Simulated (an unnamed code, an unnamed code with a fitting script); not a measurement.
**Interlayer binding of CaHI (P4/nmm) on a ladder of methods**

Aim: interlayer binding of CaHI (P4/nmm) by density functionals and by RPA.

Calculated with the unnamed code; density functionals and EXX+RPA, plane waves.

## 1. The starting structure

The structure is tetragonal, space group P4/nmm (No. 129). The conventional cell has a = 4.071 Å, b = 4.071 Å, c = 8.941 Å, α = 90.00°, β = 90.00°, γ = 90.00°. Ca has 4 H at 2.49 Å and 4 I at 3.23 Å nearest. Nearest to H lie 4 Ca at 2.49 Å. I has 4 Ca at 3.23 Å nearest. Farther neighbours and most contacts between anions are not listed.

The cell and positions come from the Crystallography Open Database and are kept as given unless a step says otherwise. The program's search for lower electronic states was switched off, so nothing shows that the state found is the lowest. Spin-orbit coupling is left out unless a step names it.

## 2. Energy LDA

This step: DFT, LDA, plane waves, PAW.

File input.yaml:

```yaml
crystal:
  lattice:
    - [4.071, 0.0, 0.0]
    - [0.0, 4.071, 0.0]
    - [0.0, 0.0, 8.941]
  atoms:
    - { symbol: Ca, position: [0.0, 0.5, 0.16] }
    - { symbol: Ca, position: [0.5, 0.0, 0.84] }
    - { symbol: H, position: [0.0, 0.0, 0.0] }
    - { symbol: H, position: [0.5, 0.5, 0.0] }
    - { symbol: I, position: [0.0, 0.5, 0.675] }
    - { symbol: I, position: [0.5, 0.0, 0.325] }
kpoints:
  mp_grid: { grid: [6, 6, 4] }
hamiltonian:
  xc: lda
  pseudopotentials: { kind: paw, source: dft }
scf:
  occupations: { method: fixed }
  n_extra_bands: 6
  lower_state_search: "off"
  convergence: { dr2_threshold: 1.0e-09 }
output:
  eigenvalues: true
```

Started as:

```
> dft run input.yaml --threads 4 --pin off --max-ram 18432MiB --backend cpu --events-out ev --progress --plain --runs-dir out
```

Numbers of over 12 decimals in the logs are rounded to 6 here.

What it wrote:

```text
scf.n_extra_bands = 6 over 28 filled bands (N_el = 56.0): the run solves 34 bands
Engine: dft, aarch64-unknown-linux-gnu
Pseudopotentials: kind: paw
Pseudopotential: Ca, paw, valence charge 10, recommended cutoff 520 eV (normal), Ca.paw
Pseudopotential: H, paw, valence charge 1, recommended cutoff 800 eV (normal), H.paw
Pseudopotential: I, paw, valence charge 17, recommended cutoff 520 eV (normal), I.paw
Functional definition: SPW92
  exchange = slater_x
  correlation = pw_c
Crystal: 6 atoms, lattice volume = 148.180 Å³
Basis set: ecut = 800 eV, 7653 PW (Γ)
Bands: 34, of which v1, the nominal top of the filled ones, is band 28 counted from 1 (27 counted from 0)
Symmetry: 16 space group operations
Space group: P4/nmm (ITA 129), of the structure as read, at distance tolerance 5.3e-5 Å
k-points: 30 of 144
Non-local potential: Ca, projectors of the file, l = 0: 2, l = 1: 2, l = 2: 2, l = 3: 1
Non-local potential: H, projectors of the file, l = 0: 2, l = 1: 1, l = 2: 1
Non-local potential: I, projectors of the file, l = 0: 2, l = 1: 2, l = 2: 3, l = 3: 2
PAW form: soft (Blöchl's): semilocal exchange-correlation on the pseudo side does not see the compensation charge
PAW frozen core: Ca, regenerated for the run's functional, and the local potential with it (the file was generated under x = pbe(κ = 0.804, μ = 0.219515), c = pbe(β = 0.066725))
PAW frozen core: I, regenerated for the run's functional, and the local potential with it (the file was generated under x = pbe(κ = 0.804, μ = 0.219515), c = pbe(β = 0.066725))
PAW one-centre angular grid: Ca, 194 points (default); XC on 64 Gauss nodes
PAW one-centre angular grid: H, 110 points (default); XC on 64 Gauss nodes
PAW one-centre angular grid: I, 590 points (default); XC on 64 Gauss nodes
Initial density: superposition of atomic densities (chi_scale 0.1, normalization cell, long waves kept (reshape's long-wave potential 0.80 eV rms))
Initial wavefunctions: pseudopotential atomic-orbital guess
Functional: x = slater, c = lda
SCF iter   1: F=—  HF=-18319.679620 eV  |F-HF|=—  |Δ(HF+E_count)|=         —  Δρ=1.57e-1  dr2=2.06e2  ethr=3.10e-3  ⟨swp⟩=8.5  Hψ=4858  notcnv=0  defer=106
preconditioner: auto → Resta (q_TF=auto, 2.320 Å⁻¹)  ε∞=8.6  [insulator: Δε(μ)=0.001 eV  Ē_g=4.964 eV  n_scr=38 (ndim 8)  ℏωp=13.6 eV  f_vac=0.000  ε∞_Penn≈8.6]
SCF iter   2: F=—  HF=-18301.119885 eV  |F-HF|=—  |Δ(HF+E_count)|=    1.86e1  Δρ=4.49e-2  dr2=3.60e0  ethr=3.10e-3  ⟨swp⟩=5.2  Hψ=3748  notcnv=0  defer=102
SCF iter   3: F=—  HF=-18300.335074 eV  |F-HF|=—  |Δ(HF+E_count)|=   7.85e-1  Δρ=2.34e-2  dr2=1.41e0  ethr=3.10e-3  ⟨swp⟩=2.7  Hψ=1646  notcnv=0  defer=103
SCF iter   4: F=—  HF=-18299.977331 eV  |F-HF|=—  |Δ(HF+E_count)|=   3.58e-1  Δρ=5.27e-3  dr2=2.55e-1  ethr=2.52e-3  ⟨swp⟩=3.2  Hψ=1724  notcnv=0  defer=104
SCF iter   5: F=—  HF=-18299.918081 eV  |F-HF|=—  |Δ(HF+E_count)|=   5.92e-2  Δρ=2.49e-3  dr2=7.21e-2  ethr=4.55e-4  ⟨swp⟩=3.3  Hψ=1399  notcnv=0  defer=119
SCF iter   6: F=—  HF=-18299.903503 eV  |F-HF|=—  |Δ(HF+E_count)|=   1.46e-2  Δρ=1.39e-3  dr2=1.76e-2  ethr=1.29e-4  ⟨swp⟩=3.3  Hψ=1285  notcnv=0  defer=120
SCF iter   7: F=—  HF=-18299.898820 eV  |F-HF|=—  |Δ(HF+E_count)|=   4.68e-3  Δρ=5.82e-4  dr2=1.26e-3  ethr=3.14e-5  ⟨swp⟩=4.0  Hψ=1413  notcnv=0  defer=120
SCF iter   8: F=—  HF=-18299.898418 eV  |F-HF|=—  |Δ(HF+E_count)|=   4.01e-4  Δρ=1.21e-4  dr2=2.65e-5  ethr=2.25e-6  ⟨swp⟩=3.3  Hψ=1625  notcnv=0  defer=120
SCF iter   9: F=—  HF=-18299.898436 eV  |F-HF|=—  |Δ(HF+E_count)|=   1.79e-5  Δρ=4.47e-5  dr2=2.91e-6  ethr=4.73e-8  ⟨swp⟩=2.0  Hψ=1822  notcnv=0  defer=120
SCF iter  10: F=—  HF=-18299.898356 eV  |F-HF|=—  |Δ(HF+E_count)|=   8.05e-5  Δρ=1.07e-5  dr2=2.03e-7  ethr=5.20e-9  ⟨swp⟩=2.0  Hψ=1853  notcnv=0  defer=118
SCF iter  11: F=—  HF=-18299.898356 eV  |F-HF|=—  |Δ(HF+E_count)|=   1.35e-9  Δρ=1.88e-6  dr2=9.45e-9  ethr=3.62e-10  ⟨swp⟩=2.1  Hψ=1307  notcnv=0  defer=118
SCF iter  12: F=-18299.898356 eV  HF=-18299.898356 eV  |F-HF|=1.46e-11  |Δ(HF+E_count)|=  3.86e-10  Δρ=4.59e-7  dr2=4.24e-10  ethr=1.79e-12  ⟨swp⟩=14.3  Hψ=5567  notcnv=0
SCF 1 converged in 12 iterations: F = -18299.898356 eV  dr2 = 4.24e-10
[...]
SCF converged after 12 iterations
Free energy (F): -18299.898356 eV
Harris-Foulkes:  -18299.898356 eV  (|F-HF|=1.46e-11)
Internal energy: -18299.898356 eV  (E = F + TS)
E sigma→0 (E₀):  -18299.898356 eV
Fermi energy:    4.831732 eV
--- Per-component energies (eV) ---
  E_band       = -1076.310760
  E_kinetic    = 1236.243057
  E_local      = -8360.328218  (includes V_loc(G=0)·N_el)
  E_nonlocal   = 2467.585828
  E_hartree    = 2584.927372
  E_xc         = -741.681166
  E_vxc        = -695.624984  (∫ρ·V_xc dr)
  E_paw        = -10758.709830  (= ΣΔE_a)
  E_vpaw       = -894.041739  (= ΣTr[D̂ρ^β])
  E_aug_tail   = -0.000050  (compensation charges beyond the density's cutoff)
  E_ewald      = -4730.067476
  E_core_change = 2.132127  (= ΣΔE_core)
  E_smearing   = -0.000000  (= −TS)
  E_closure    = -0.000000  (closes the sum)
  Σ components = -18299.898356   (vs F -18299.898356, Δ=0.00e0)
--- Band table (eV; the first three rows and the last of 30) ---
  k-point 0: bands = [... 24 lower, 3.9459, 4.3039, 4.3039, 4.7885, 8.0580, 8.6157, 9.5204, 9.5204, ... 2 higher]
  k-point 1: bands = [... 24 lower, 4.3096, 4.3096, 4.4126, 4.7902, 8.0186, 8.7258, 9.1054, 9.5164, ... 2 higher]
  k-point 2: bands = [... 24 lower, 4.3152, 4.3152, 4.7919, 4.8317, 7.9819, 8.6340, 9.0105, 9.4763, ... 2 higher]
  k-point 29: bands = [... 24 lower, 3.4591, 3.4591, 3.8679, 3.8679, 8.6855, 8.6855, 9.2454, 9.2454, ... 2 higher]
```

Elapsed: 8.8 s, on 4 threads of Arm Neoverse V1, shared host; peak memory 0.79 GiB.

Reading the cycles: dr2 is the Hartree energy of the density residual (eV), the measure of convergence; HF is the Harris–Foulkes estimate of the energy, which meets the free energy F at convergence.

Total energy -18299.8984 eV.

## 3. Energy r2SCAN

The meta-GGA depends on the orbitals through the kinetic-energy density, which usually opens the gap somewhat.

This step: DFT, r2SCAN, plane waves, PAW.

input.yaml: that of step 2 with these lines changed.

```diff
@@ -15,3 +15,3 @@
 hamiltonian:
-  xc: lda
+  xc: r2scan
   pseudopotentials: { kind: paw, source: dft }
```

What it wrote:

```text
[...]
Crystal: 6 atoms, lattice volume = 148.180 Å³
Basis set: ecut = 1000 eV, 10691 PW (Γ), exchange–correlation on 180×180×384 points (64 copies of the dense FFT grid, shifted against one another)
Bands: 34, of which v1, the nominal top of the filled ones, is band 28 counted from 1 (27 counted from 0)
Symmetry: 16 space group operations
[...]
k-points: 30 of 144
[...]
--- Band table (eV; the first three rows and the last of 30) ---
  k-point 0: bands = [... 24 lower, 3.9252, 4.2857, 4.2857, 4.7679, 8.6919, 9.2919, 10.1822, 10.1822, ... 2 higher]
  k-point 1: bands = [... 24 lower, 4.2908, 4.2908, 4.4202, 4.7691, 8.6498, 9.4103, 10.1249, 10.1783, ... 2 higher]
  k-point 2: bands = [... 24 lower, 4.2957, 4.2957, 4.7702, 4.8037, 8.6110, 9.6086, 9.7332, 10.1743, ... 2 higher]
  k-point 29: bands = [... 24 lower, 3.4784, 3.4784, 3.7905, 3.7905, 9.4013, 9.4013, 9.9518, 9.9518, ... 2 higher]
[key lines of the parts left out:]
SCF converged after 12 iterations
Free energy (F): -18743.306717 eV
Fermi energy:    4.803703 eV
```

The job ended after 22 s (4 threads; peak memory 1.7 GiB; 89 s of CPU time).

Total energy -18743.3067 eV.

## 4. Energy r2SCAN+rVV10

This step: DFT, r2SCAN with rVV10, plane waves, PAW.

input.yaml: that of step 3 with these lines changed.

```diff
@@ -17,2 +17,3 @@
   pseudopotentials: { kind: paw, source: dft }
+  dispersion: rvv10
 scf:
```

What it wrote:

```text
[...]
Crystal: 6 atoms, lattice volume = 148.180 Å³
Basis set: ecut = 1000 eV, 10691 PW (Γ), exchange–correlation on 192×192×432 points (64 copies of the dense FFT grid, shifted against one another)
Bands: 34, of which v1, the nominal top of the filled ones, is band 28 counted from 1 (27 counted from 0)
Symmetry: 16 space group operations
[...]
k-points: 30 of 144
[...]
--- Band table (eV; the first three rows and the last of 30) ---
  k-point 0: bands = [... 24 lower, 3.9104, 4.2744, 4.2744, 4.7573, 8.6644, 9.2336, 10.1673, 10.1673, ... 2 higher]
  k-point 1: bands = [... 24 lower, 4.2795, 4.2795, 4.4056, 4.7585, 8.6209, 9.3535, 10.0549, 10.1633, ... 2 higher]
  k-point 2: bands = [... 24 lower, 4.2844, 4.2844, 4.7597, 4.7943, 8.5808, 9.5523, 9.6659, 10.1593, ... 2 higher]
  k-point 29: bands = [... 24 lower, 3.4570, 3.4570, 3.7770, 3.7770, 9.3444, 9.3444, 9.8983, 9.8983, ... 2 higher]
[key lines of the parts left out:]
SCF converged after 12 iterations
Free energy (F): -18737.648301 eV
Fermi energy:    4.794339 eV
```

The job ended after 39 s (4 threads; peak memory 2 GiB).

Total energy -18737.6483 eV.

## 5. Energy r2SCAN-D4

This step: DFT, r2SCAN with D4 dispersion, plane waves, PAW.

input.yaml: that of step 4 with these lines changed.

```diff
@@ -17,3 +17,3 @@
   pseudopotentials: { kind: paw, source: dft }
-  dispersion: rvv10
+  dispersion: d4
 scf:
```

What it wrote:

```text
[...]
Crystal: 6 atoms, lattice volume = 148.180 Å³
Basis set: ecut = 1000 eV, 10691 PW (Γ), exchange–correlation on 180×180×384 points (64 copies of the dense FFT grid, shifted against one another)
Bands: 34, of which v1, the nominal top of the filled ones, is band 28 counted from 1 (27 counted from 0)
Symmetry: 16 space group operations
[...]
k-points: 30 of 144
[...]
--- Band table (eV; the first three rows and the last of 30) ---
  k-point 0: bands = [... 24 lower, 3.9252, 4.2857, 4.2857, 4.7679, 8.6919, 9.2919, 10.1822, 10.1822, ... 2 higher]
  k-point 1: bands = [... 24 lower, 4.2908, 4.2908, 4.4202, 4.7691, 8.6498, 9.4103, 10.1249, 10.1783, ... 2 higher]
  k-point 2: bands = [... 24 lower, 4.2957, 4.2957, 4.7702, 4.8037, 8.6110, 9.6086, 9.7332, 10.1743, ... 2 higher]
  k-point 29: bands = [... 24 lower, 3.4784, 3.4784, 3.7905, 3.7905, 9.4013, 9.4013, 9.9518, 9.9518, ... 2 higher]
[key lines of the parts left out:]
SCF converged after 12 iterations
Free energy (F): -18743.703085 eV
Fermi energy:    4.803703 eV
```

Run time: 22 s. Hardware: 4 threads; peak memory 1.7 GiB.

Total energy -18743.7031 eV.

## 6. Energy HSE06

The screened hybrid is the usual rung above semilocal functionals: a quarter of exact exchange, cut off beyond a few ångström.

This step: DFT, HSE06, plane waves, PAW.

input.yaml: that of step 5 with these lines changed.

```diff
@@ -13,7 +13,6 @@
 kpoints:
-  mp_grid: { grid: [6, 6, 4] }
+  mp_grid: { grid: [4, 4, 2] }
 hamiltonian:
-  xc: r2scan
+  xc: hse06
   pseudopotentials: { kind: paw, source: dft }
-  dispersion: d4
 scf:
```

What it wrote:

```text
[...]
davidson cushion auto → on  (no smearing: the cushion is to keep the highest requested band from converging to the state above it; pin scf.eigensolver.cushion to override)
Crystal: 6 atoms, lattice volume = 148.180 Å³
Basis set: ecut = 800 eV, 7653 PW (Γ)
Bands: 34, of which v1, the nominal top of the filled ones, is band 28 counted from 1 (27 counted from 0)
Symmetry: 16 space group operations
[...]
k-points: 12 of 32
[...]
Fermi energy:    4.437989 eV
[...]
--- Band table (eV; the first three rows and the last of 12) ---
  k-point 0: bands = [... 24 lower, 3.5492, 3.9302, 3.9302, 4.4010, 8.9615, 9.5272, 10.5502, 10.6354, ... 2 higher]
  k-point 1: bands = [... 24 lower, 3.9397, 3.9397, 4.4031, 4.4380, 8.8580, 9.5642, 9.9219, 10.5498, ... 2 higher]
  k-point 2: bands = [... 24 lower, 3.6745, 3.8208, 3.9434, 4.2370, 9.3306, 9.5557, 10.2534, 10.2815, ... 2 higher]
  k-point 11: bands = [... 24 lower, 3.0629, 3.0629, 3.3081, 3.3081, 9.5153, 9.5153, 10.1167, 10.1167, ... 2 higher]
[key lines of the parts left out:]
Free energy (F): -18714.401577 eV
```

Elapsed: 63 s, on 4 threads; peak memory 8.8 GiB; 3.9 min of CPU time.

Total energy -18714.4016 eV.

## 7. Energy HSE06-D3(BJ)

This step: DFT, HSE06 with D3(BJ) dispersion, plane waves, PAW.

input.yaml: that of step 6 with these lines changed.

```diff
@@ -17,2 +17,3 @@
   pseudopotentials: { kind: paw, source: dft }
+  dispersion: d3bj
 scf:
```

What it wrote:

```text
[...]
Crystal: 6 atoms, lattice volume = 148.180 Å³
Basis set: ecut = 800 eV, 7653 PW (Γ)
Bands: 34, of which v1, the nominal top of the filled ones, is band 28 counted from 1 (27 counted from 0)
Symmetry: 16 space group operations
[...]
k-points: 12 of 32
[...]
SCF iter   1: F=—  HF=-18724.182103 eV  |F-HF|=—  |Δ(HF+E_count)|=         —  Δρ=1.52e-1  dr2=1.93e2  ethr=1.00e-1  ⟨swp⟩=7.2  Hψ=1523  notcnv=0
[...]
Fermi energy:    4.437989 eV
[...]
--- Band table (eV; the first three rows and the last of 12) ---
  k-point 0: bands = [... 24 lower, 3.5492, 3.9302, 3.9302, 4.4010, 8.9615, 9.5272, 10.5502, 10.6354, ... 2 higher]
  k-point 1: bands = [... 24 lower, 3.9397, 3.9397, 4.4031, 4.4380, 8.8580, 9.5642, 9.9219, 10.5498, ... 2 higher]
  k-point 2: bands = [... 24 lower, 3.6745, 3.8208, 3.9434, 4.2370, 9.3306, 9.5557, 10.2534, 10.2815, ... 2 higher]
  k-point 11: bands = [... 24 lower, 3.0629, 3.0629, 3.3081, 3.3081, 9.5153, 9.5153, 10.1167, 10.1167, ... 2 higher]
[key lines of the parts left out:]
Free energy (F): -18716.212285 eV
```

It took 63 s on 4 threads; peak memory 8.8 GiB; 3.9 min of CPU time.

Total energy -18716.2123 eV.

## 8. Energy RPA

The RPA correlation energy is summed at several response cutoffs, since it converges slowly from above.

This step: EXX+RPA on LDA, plane waves, norm-conserving pseudopotentials.

input.yaml, the sections that differ from step 7:

```yaml
hamiltonian:
  xc: lda
  pseudopotentials: { kind: nc, xc_functional: pbe }
scf:
  occupations: { method: fixed }
  lower_state_search: "off"
  convergence: { dr2_threshold: 1.0e-09 }
output:
  rpa_energy:
    ecut_chi_ladder: [156, 182, 208, 234, 260]
    long_wavelength: optical_limit
    n_empty_bands: 498
basis:
  ecutwfc: 979.609905
  xc_grid: 3
# crystal, kpoints: as in step 7
```

What it wrote:

```text
[...]
Crystal: 6 atoms, lattice volume = 148.180 Å³
Basis set: ecut = 979.609905 eV, 10337 PW (Γ), exchange–correlation on 135×135×288 points (27 copies of the dense FFT grid, shifted against one another)
Bands: 24, of which v1, the nominal top of the filled ones, is band 18 counted from 1 (17 counted from 0)
Symmetry: 16 space group operations
[...]
k-points: 12 of 32
[...]
SCF iter   1: F=—  HF=-2850.261078 eV  |F-HF|=—  |Δ(HF+E_count)|=         —  Δρ=8.34e-2  dr2=7.07e1  ethr=3.10e-3  ⟨swp⟩=11.5  Hψ=2093  notcnv=0  defer=48
[...]
SCF iter  10: F=-2840.422376 eV  HF=-2840.422376 eV  |F-HF|=4.68e-11  |Δ(HF+E_count)|=   1.52e-9  Δρ=3.70e-7  dr2=3.25e-10  ethr=2.78e-12  ⟨swp⟩=21.8  Hψ=2742  notcnv=0
SCF 1 converged in 10 iterations: F = -2840.422376 eV  dr2 = 3.25e-10
NSCF: frozen V_eff on 12 k-points
EXX+RPA screening: q 1/12 (q-point 3)
EXX+RPA screening: q 2/12 (q-point 4)
EXX+RPA screening: q 3/12 (q-point 7)
EXX+RPA screening: q 4/12 (q-point 8)
EXX+RPA screening: q 5/12 (q-point 9)
EXX+RPA screening: q 6/12 (q-point 10)
EXX+RPA screening: q 7/12 (q-point 5)
EXX+RPA screening: q 8/12 (q-point 6)
EXX+RPA screening: q 9/12 (q-point 2)
EXX+RPA screening: q 10/12 (q-point 11)
EXX+RPA screening: q 11/12 (q-point 12)
EXX+RPA screening: q 12/12 (q-point 1)
SCF converged after 10 iterations
Free energy (F): -2840.422376 eV
[...]
Internal energy: -2840.422376 eV  (E = F + TS)
E sigma→0 (E₀):  -2840.422376 eV
Fermi energy:    3.882771 eV
[...]
--- Band table (eV; the first three rows and the last of 12) ---
  k-point 0: bands = [... 14 lower, 2.9895, 3.3580, 3.3580, 3.7977, 7.0706, 7.6107, 8.5857, 8.5857, ... 2 higher]
  k-point 1: bands = [... 14 lower, 3.3697, 3.3697, 3.8014, 3.8828, 6.9881, 7.6735, 7.9980, 8.5176, ... 2 higher]
  k-point 2: bands = [... 14 lower, 3.1033, 3.3009, 3.3594, 3.6823, 7.4071, 7.6273, 8.2310, 8.3283, ... 2 higher]
  k-point 11: bands = [... 14 lower, 2.4861, 2.4861, 2.8816, 2.8816, 7.6693, 7.6693, 8.2636, 8.2636, ... 2 higher]
--- EXX+RPA: 4×4×2 mesh (12 irreducible q, 220/384 k–q pairs), 516 bands' worth read of 521 solved (the sum completed by the states above those read; Γ's head and wings end at those read), 18 occupied, 13 frequency nodes, the response taken to reach 901.3 eV, pair-density box ratio 4, q→0 included in E_x (Coulomb truncated on the Wigner–Seitz cell) and E_c (k·p head, wings) ---
  smallest occupied→empty transition 3.049e0 eV, smallest direct gap 3.105e0 eV
  indirect gap at most 3.049e0 eV, over 12 k-points of the mesh
  E_x                     =      -388.412525 eV
  E_xc[n_v+n_c], E_xc[n_v] =      -625.218586, -412.649769 eV (parent functional, the pass's orbitals; any nonlocal part keeps n_c)
  E_c ladder  E_cut^χ (eV)   ⟨N_G⟩      E_cut^sphere (eV)      E_c (eV)
                  156.00      656.8            156.19        -45.450744
                  182.00      826.3            182.03        -47.244606
                  208.00     1008.8            207.93        -48.640308
                  234.00     1204.7            234.03        -49.753119
                  260.00     1412.7            260.26        -50.648956
  E_c(E_cut→∞)            =       -55.045700 ± 0.195258 eV  (E_cut^-3/2 fit over 5 rungs)
  S(q), 6 of 11 wave vectors   |q| (1/Å)       S_0(q)   S_0 (bands read)   S_RPA(q)   (top rung; structure_factors; the frequency nodes sum S_0 to within 6.2e-7)
    ( 0.0000,  0.0000,  0.5000)    0.35137     0.038615           0.038524   0.018811
    ( 0.0000,  0.2500,  0.0000)    0.38585     0.047431           0.047320   0.022969
    ( 0.0000,  0.2500,  0.5000)    0.52186     0.079907           0.079705   0.040921
    ( 0.2500,  0.2500,  0.0000)    0.54567     0.088157           0.087935   0.045053
    ( 0.2500,  0.2500,  0.5000)    0.64902     0.116401           0.116087   0.062287
    ( 0.0000,  0.5000,  0.0000)    0.77170     0.156102           0.155655   0.086296
  core–valence xc dropped  : E_EXX =     -2603.616315 eV   E_EXX+RPA =     -2658.662015 eV
  core–valence xc semilocal: E_EXX =     -2816.185132 eV   E_EXX+RPA =     -2871.230832 eV
```

It took 24 min on 4 threads; peak memory 4.1 GiB.

Numbers from this step:

* exact exchange energy: -388.4125 eV
* RPA correlation energy: -55.0457 eV

Extrapolated from these cutoffs, the correlation energy is -9.17 eV per atom (fit error 0.03); such a limit moves with the range of cutoffs.

(Continued in part 2 of 2.)

[Paths, hosts, dates, memory and timing lines, banners, echoed tables and standing remarks are left out of the program output.]

[Logs are printed without paths, hosts, clocks, repeated set-up lines and the standing remarks that a program may print on its own settings, such as how far it seeks lower states.]

[Runs of the session that timed out or met a known fault of the program may be left out.]

[Hosts, paths, dates, database ids (printed as entryN), source tags and the programs' standing remarks are cut or masked in the printed files.]
